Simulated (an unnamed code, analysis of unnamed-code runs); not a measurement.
# V_Cl in Li2ZnCl4 (Fd-3m), charge +1, part 2 of 2

How does the lattice of Li2ZnCl4 (Fd-3m) respond to V_Cl at charge +1, and which states lie at the filling edge? The model is a cell of 56 host atoms with 1 Cl taken out.

unnamed code; plane-wave PAW DFT, PBEsol; relaxation and single points of a defect supercell at fixed charge in a uniform background.

So far: Starting point; Relaxing the atoms, PBEsol.

### Step 3. Levels and charges at this geometry

Level of this step: plane-wave PAW DFT, PBEsol; single point of a charged defect supercell on the structure relaxed with PBEsol; PAW set soft_1 (unnamed code).

This run also reports how far each state near the gap is spread.

Input file qp1.point/input.yaml:

```yaml
crystal:
  checkpoint: "../qp1.relax_smeared.run"
  host: checkpoint
total_charge: 1
basis:
  ecutwfc: 420
  xc_grid: 2
hamiltonian:
  xc: pbesol
  pseudopotentials: { kind: paw, paw: { folder: soft_1 }, xc_functional: pbe }
kpoints:
  mp_grid: { grid: [1, 1, 1] }
scf:
  occupations: { method: fermi_dirac, width: 0.01 }
  max_iter: 60
output:
  forces: true
  eigenvalues: true
  charged_corrections:
    epsilon: 3.24
    static_epsilon: 8.04
    defect_position: [0.378372, 0.621628, 0.621628]
  eigenstates: { localisation: true }
  populations: true
  band_densities: [{ bands: [v1, v1] }, { bands: [c1, c1] }]
  write_density: true
  write_potential: true
  volumetric_format: npy
  elf: true
checkpoint:
  read: "../qp1.relax_smeared.run"
  write: "../qp1.point.run"
  compress: false
  write_wavefunctions: false
  write_every: 100000
```

The run is started by

```console
$ dft run input.yaml --threads 4 --pin off --max-ram 7536MiB --backend cpu --events-out ev --progress --plain --runs-dir out
```

Numbers of over 12 decimals in the logs are rounded to 6 here.

The program printed:

```text
[...]
crystal.checkpoint: the structure is that of <dir>, a `relax` run, at its step 8: its result, under pbesol at a charge of 1 e; 55 atoms read, 0 with a starting moment; crystal.structure_sha256 for this input is
[...]
Crystal: 55 atoms, lattice volume = 1071.315 Å³
Basis set: ecut = 420 eV, 20863 PW (Γ), exchange–correlation on 144×144×144 points (8 copies of the dense FFT grid, shifted against one another)
Bands: 235, of which v1, the nominal top of the filled ones, is band 180 counted from 1 (179 counted from 0)
Symmetry: 1 space group operations
[...]
k-points: 1
[...]
Stability of the state it starts from, as read at its close in the unpolarized treatment: not read negative (Ritz values of 1 − χ₀K, real part plus size of imaginary part, from 1.1 to 1.5, by its mixing steps under no symmetry)
[...]
SCF iter   1: F=—  HF=-62467.693510 eV  |F-HF|=—  |Δ(HF+E_count)|=         —  Δρ=2.38e-6  dr2=6.89e-8  ethr=6.08e-11  ⟨swp⟩=4.0  Hψ=574  notcnv=0
[...]
SCF iter   2: F=-62467.693510 eV  HF=-62467.693510 eV  |F-HF|=1.24e-8  |Δ(HF+E_count)|=   1.80e-8  Δρ=1.30e-6  dr2=2.28e-8  ethr=1.91e-11  ⟨swp⟩=8.0  Hψ=1335  notcnv=0
SCF 1 converged in 2 iterations: F = -62467.693510 eV  dr2 = 2.28e-8
[...]
WARN: The input density's exchange-correlation potential varies sharply where the density is thin. Do not read a vacuum level from v_tot or v_xc, or from such a field of the output density. [...]
SCF converged after 2 iterations
Free energy (F): -62467.693510 eV
[...]
Internal energy: -62467.693510 eV  (E = F + TS)
E sigma→0 (E₀):  -62467.693510 eV
Fermi energy:    4.042580 eV
[...]
--- Forces (eV/Å), atoms counted from 1 ---
  atom   1  Li     0.00027537    -0.00008390    -0.00029652
  atom   2  Li     0.00011635     0.00029969     0.00307930
  [... 3 atoms left out ...]
  atom   6  Li     0.00056169    -0.00031286    -0.00027692
  [... 5 atoms left out ...]
  atom  12  Li     0.00007544    -0.00015120    -0.00076426
  [... 9 atoms left out ...]
  atom  22  Zn    -0.00041336     0.00060741     0.00082227
  [... 5 atoms left out ...]
  atom  28  Cl     0.00014393    -0.00034942     0.00057163
  [... 3 atoms left out ...]
  atom  32  Cl    -0.00014751    -0.00047355    -0.00050228
  [... 10 atoms left out ...]
  atom  43  Cl     0.00050762     0.00048423    -0.00023907
  [... 3 atoms left out ...]
  atom  47  Cl     0.00036844    -0.00012352     0.00046816
  [... 2 atoms left out ...]
  atom  50  Cl     0.00038766    -0.00025695    -0.00003365
  [... 4 atoms left out ...]
  atom  55  Cl     0.00042859     0.00026144    -0.00049987
  max |Σ_I F_I| component: 7.55e-5 eV/Å
--- Charged-cell corrections in eV (Makov–Payne, q = +1.000 e, ε = 3.240 of the electrons, 8.040 with the ions) ---
[...]
E_corr1          = +0.616182  (monopole, q²α_M/2εL)
  F Makov-Payne    = n/a  (the rows are of the electrons' constant alone; dft place-levels tells what screens the charge)
[...]
--- Band table (eV) ---
[...]
--- Löwdin populations: 55 sites ---
  site symbol       q [e]
     0     Li      2.3249
     1     Li      2.3480
  [... 3 atoms left out ...]
     5     Li      2.3249
  [... 5 atoms left out ...]
    11     Li      2.3249
  [... 9 atoms left out ...]
    21     Zn     10.6210
  [... 5 atoms left out ...]
    27     Cl      7.5952
  [... 3 atoms left out ...]
    31     Cl      7.5919
  [... 10 atoms left out ...]
    42     Cl      7.5952
  [... 3 atoms left out ...]
    46     Cl      7.5952
  [... 2 atoms left out ...]
    49     Cl      7.5919
  [... 4 atoms left out ...]
    54     Cl      7.5919
  spilling = 0.006582 (of n_electrons = 360.000000)
--- Band densities, each state counted as filled ---
  window                                       electrons  max residual (eV)  cut levels
  bands: [v1, v1]                               2.000000             3.3e-9           1
  bands: [c1, c1]                               2.000000             5.3e-5           0
```

Wall time 6.2 s (4 threads of Arm Neoverse V1, shared host); peak memory 1 GiB; 22 s of CPU time.

States next to the filling edge at the first k-point, on the run's own zero (eigenstates.tsv). The participation number counts the atoms that a state is spread over, of 55; bands count from 0.

```csv
spin,band,energy (eV),occupation,participation,largest share on,share
both,174,1.788,2.00,20.5,Cl46,0.09
both,175,1.802,2.00,20.2,Cl25,0.08
both,176,1.802,2.00,20.2,Cl34,0.08
both,177,1.948,2.00,35.0,Cl30,0.04
both,178,1.961,2.00,34.1,Cl42,0.05
both,179,1.961,2.00,34.1,Cl30,0.05
both,180,6.116,0.00,28.9,Zn22,0.12
both,181,6.344,0.00,30.8,Zn17,0.07
both,182,7.105,0.00,8.5,Zn22,0.31
both,183,7.905,0.00,11.0,Zn17,0.24
both,184,7.936,0.00,15.2,Zn24,0.15
```

Under PBEsol at the zone centre alone, the highest filled state is spread over 34 of 55 atoms, and the lowest empty one, 4.15 eV above it, is spread over 29 of 55 atoms.

Valence electrons by atom (Löwdin), nearest atoms first, with the excess over far atoms of the same element, which can also hold differences between inequivalent host sites (the log counts sites from 0):

```csv
atom,distance from the centre (Å),electrons,excess
Li12,2.84,2.325,-0.023
Li1,2.85,2.325,-0.023
Li6,2.85,2.325,-0.023
Zn22,3.25,10.621,0.015
Cl50,3.48,7.592,0.000
Cl55,3.48,7.592,0.000
Cl32,3.49,7.592,0.000
Cl47,3.53,7.595,0.004
```

Smooth density of the highest filled band in the ac plane at fractional y = 0.622, through the centre, with atoms of Li and Cl within 0.45 Å of it.

Ten steps, logarithmic in the rise over the least value, from '0' (-0.01 × 1e-2 Å⁻³) to '9' (2.96 × 1e-2 Å⁻³), each cell a mean:
```
12578752122210012454310122221
35589963100000124677531001122
68878864100000146677642101123
68996542100001246765532111013
47886321000001246775321122111
13553210000000134554200234431
20111000000000012222112467775
41000000000000000111124678997
42000000000000000001235898897
31000000000000000011135899776
10000000000000000111024688753
00112221000000001233201355431
02345542100000012466520112100
24567764210001233588641000000
35776764210012357667641000001
35775654210111368864421000001
24665432112100246763100000000
01343210123432023431000122221
10111111356764200110002356653
31001123578987410000013577875
42111135788997520000024777886
32110135899776410000024788775
21222114689764200000013677754
11344311456542001121101355432
```
Columns run along a (10.2 Å), rows up along c (10.2 Å). Atoms in or near the plane, at fractional coordinates: Li at (0.38, 0.34), Li at (0.87, 0.88), Li at (0.12, 0.13), Li at (0.66, 0.62), Cl at (0.88, 0.12), Cl at (0.37, 0.12), Cl at (0.88, 0.63), Cl at (0.14, 0.37), Cl at (0.63, 0.86), Cl at (0.12, 0.88), Cl at (0.62, 0.38).

Smooth density of the lowest empty band in the ac plane at fractional y = 0.622, through the centre, with atoms of Li and Cl within 0.45 Å of it.

Ten steps, logarithmic in the rise over the least value, from '0' (0.00 × 1e-2 Å⁻³) to '9' (2.27 × 1e-2 Å⁻³), each cell a mean:
```
43234310001245543121001123445
32468740122344423665201112244
14789961233343226776302134222
15899841333332137763123313211
04787523444332114540234432210
00221234544433210112344432100
00112445544433332223444321110
01233444444444444322233212553
02333444444444444334111135674
23433333444444555424200257762
45443233344445555421000145522
55421112344455555420000000134
54234201344555554312100122355
31577630234445443257511233445
13777631233333312578622344443
03664212323421115787524544332
00331133331310014664245554321
00002344432000000113566542100
11123344431000001235565324420
12122333311442012345543478740
22243232114664023444432687631
44222121156763134443312675223
54421110146641455433210342245
54321000012114555321100002345
```
Columns run along a (10.2 Å), rows up along c (10.2 Å). Atoms in or near the plane, at fractional coordinates: Li at (0.38, 0.34), Li at (0.87, 0.88), Li at (0.12, 0.13), Li at (0.66, 0.62), Cl at (0.88, 0.12), Cl at (0.37, 0.12), Cl at (0.88, 0.63), Cl at (0.14, 0.37), Cl at (0.63, 0.86), Cl at (0.12, 0.88), Cl at (0.62, 0.38).

ELF in the ac plane at fractional y = 0.622, through the centre, with atoms of Li and Cl within 0.45 Å of it. It is the smooth field of the valence electrons, not physical close to the nuclei.

Ten even steps from '0' (0.01 × 1e-1) to '9' (9.75 × 1e-1), each cell a mean:
```
37899841013211124677520011100
78878873000000257888862024202
89735885100001478647983079703
89867875100001588647884047402
47888863100001478888862000001
03566531000000367888620145531
10011100000000124432102688885
41000000000000000012015887888
61000000000000000289317984488
41000000000000000178316886688
21000000000000000001004788875
11234432000000135654201366642
13678875200001468898730011111
36887887400001688878862000001
58853798304620688537873000001
58865887208950588768862000001
27898874103520278888631000000
03688741012110025665211134420
10111101478875100111012578874
40143004788888410000025887888
50599117885588620000037863588
40265017985578520000037875688
20000014888887310000015898886
02566311477763111232101578751
```
Columns run along a (10.2 Å), rows up along c (10.2 Å). Atoms in or near the plane, at fractional coordinates: Li at (0.38, 0.34), Li at (0.87, 0.88), Li at (0.12, 0.13), Li at (0.66, 0.62), Cl at (0.88, 0.12), Cl at (0.37, 0.12), Cl at (0.88, 0.63), Cl at (0.14, 0.37), Cl at (0.63, 0.86), Cl at (0.12, 0.88), Cl at (0.62, 0.38).

From the caveats of place-levels on the PBEsol run of this state at the zone centre alone, each cut to its opening words:

- charge +1: it parts from the run at its places by a charge that spreads by about 3.5 Å along one vector (1.8 Å or more is wide), by its potential at epsilon 3.24, taken [...]
- charge +1: its only k-point is the zone centre, where a defect's energies can be off by tenths of an eV or more

### Step 4. Summary of results

| Quantity | Value |
| --- | --- |
| charge | +1 |
| total moment | none, the run has no spin polarisation |
| energy gained in the first finished relaxation of this state as set up | 1.22 eV, from the randomly displaced start |
| largest displacement from the ideal sites | 0.97 Å |
| atoms nearest to the centre | Li 2.84, Li 2.85, Li 2.85, Zn 3.25, Cl 3.48, Cl 3.48, Cl 3.49, Cl 3.53, Cl 3.53, Cl 3.54, Cl 3.54, Cl 3.54, Cl 3.54 Å |
| highest filled state at the first k-point | spread over 34 of 55 atoms |
| lowest empty state at the first k-point | 4.15 eV above it, spread over 29 of 55 atoms |

At charge +1 the cell relaxes by 1.22 eV from its start (a figure that depends in part on that start) in its first finished relaxation; after the last one (PBEsol) atoms stand up to 0.97 Å from the ideal sites; at the first k-point the highest filled state is spread over 34 of 55 atoms and the lowest empty one lies 4.15 eV above it. place-levels (PBEsol) holds charge +1 at 0 μB, and puts (+1/0) at 3.46 eV above the valence top, with a gap of 4.19 eV. The energy fell by 1.222 eV from the randomly displaced start; against the sites as typed, Zn22 ends farthest off, by 0.97 Å, once the mean shift is taken out. Against a neutral run at the same places, place-levels reads the difference in charge as wide (3.53 Å where it is widest against the cell, wide from 1.77 Å); the carrier so read can be that of either run. What this leaves open: sampling at the zone centre alone can move energies of charged and open-shell states by tenths of an eV or more in cells of this size; PBEsol makes the gap too small and tends to spread out bound carriers.

[Logs are printed without paths, hosts, clocks, repeated set-up lines and the standing remarks that a program may print on its own settings, such as how far it seeks lower states.]

[Hosts, paths, dates, database ids (printed as entryN), source tags and the programs' standing remarks are cut or masked in the printed files.]

[A defect's name tells the site on which it was built; relaxed atoms can leave that site.]

[For some hosts the program warned that the k-mesh of the response run may be too coarse for force constants and the static dielectric constant; such warnings are not shown here.]
